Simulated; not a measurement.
Planning a GW calculation on ZrO2 (P4_2/nmc).

The structure is tetragonal, space group P4_2/nmc (No. 137). Conventional cell: a = 3.596 Å, b = 3.596 Å, c = 5.177 Å, α = 90.00°, β = 90.00°, γ = 90.00°. Nearest to Zr lie 8 O at 2.08 to 2.37 Å. O has 4 Zr at 2.08 to 2.37 Å nearest. Farther neighbours and most contacts between anions are not listed.

```xyz
6
Lattice="3.5961 0.0000 0.0000 0.0000 3.5961 0.0000 0.0000 0.0000 5.1770" Properties=species:S:1:pos:R:3 pbc="T T T"
Zr    0.0000    0.0000    0.0000
Zr    1.7980    1.7980    2.5885
O     0.0000    1.7980    1.0509
O     0.0000    1.7980    3.6394
O     1.7980    0.0000    1.5376
O     1.7980    0.0000    4.1261
```

The cell and positions come from the Crystallography Open Database and are kept as given unless a step says otherwise. This is not the form that ZrO2 usually takes at ambient conditions.

Runs so far (start PBE, PAW set soft_1 files, 6×6×4 mesh). Times are wall times on 1 × NVIDIA H100 80GB HBM3 (shared by 6 runs) with 3 threads of AMD EPYC 7R13 (Zen 3), shared host. The host was busy with other work, so they are no guide to cost.

```csv
bands summed,cutoff (eV),gap on the mesh (eV),time
111,69,5.464,39 s
270,138,5.503,44 s
```

What should the next rung give, with 554 bands and screening to 230 eV, and where is the limit?

The error falls about as one over the bands when the cutoff rises with them. A line through the two highest rungs given predicts 5.516 eV; the run gave 5.593 eV, a miss of 0.077 eV, so the law fails here: the steps don't follow it yet. The two highest rungs put the limit near 5.679 eV, the pair below near 5.529 eV; neither can be trusted until a further rung is run.

Gaps are over the mesh's points; an edge off the mesh would be missed. Limits: not at the basis limit; no spin-orbit coupling.

[Paths, hosts, dates, memory and timing lines, banners, echoed tables and standing remarks are left out of the program output.]

[Logs are printed without paths, hosts, clocks, repeated set-up lines and the standing remarks that a program may print on its own settings, such as how far it seeks lower states.]

[Runs of the session that timed out or met a known fault of the program may be left out.]

[Cells called generated may have been cut or substituted from an entry of the Crystallography Open Database or the Materials Project.]

[Hosts, paths, dates, database ids (printed as entryN), source tags and the programs' standing remarks are cut or masked in the printed files.]
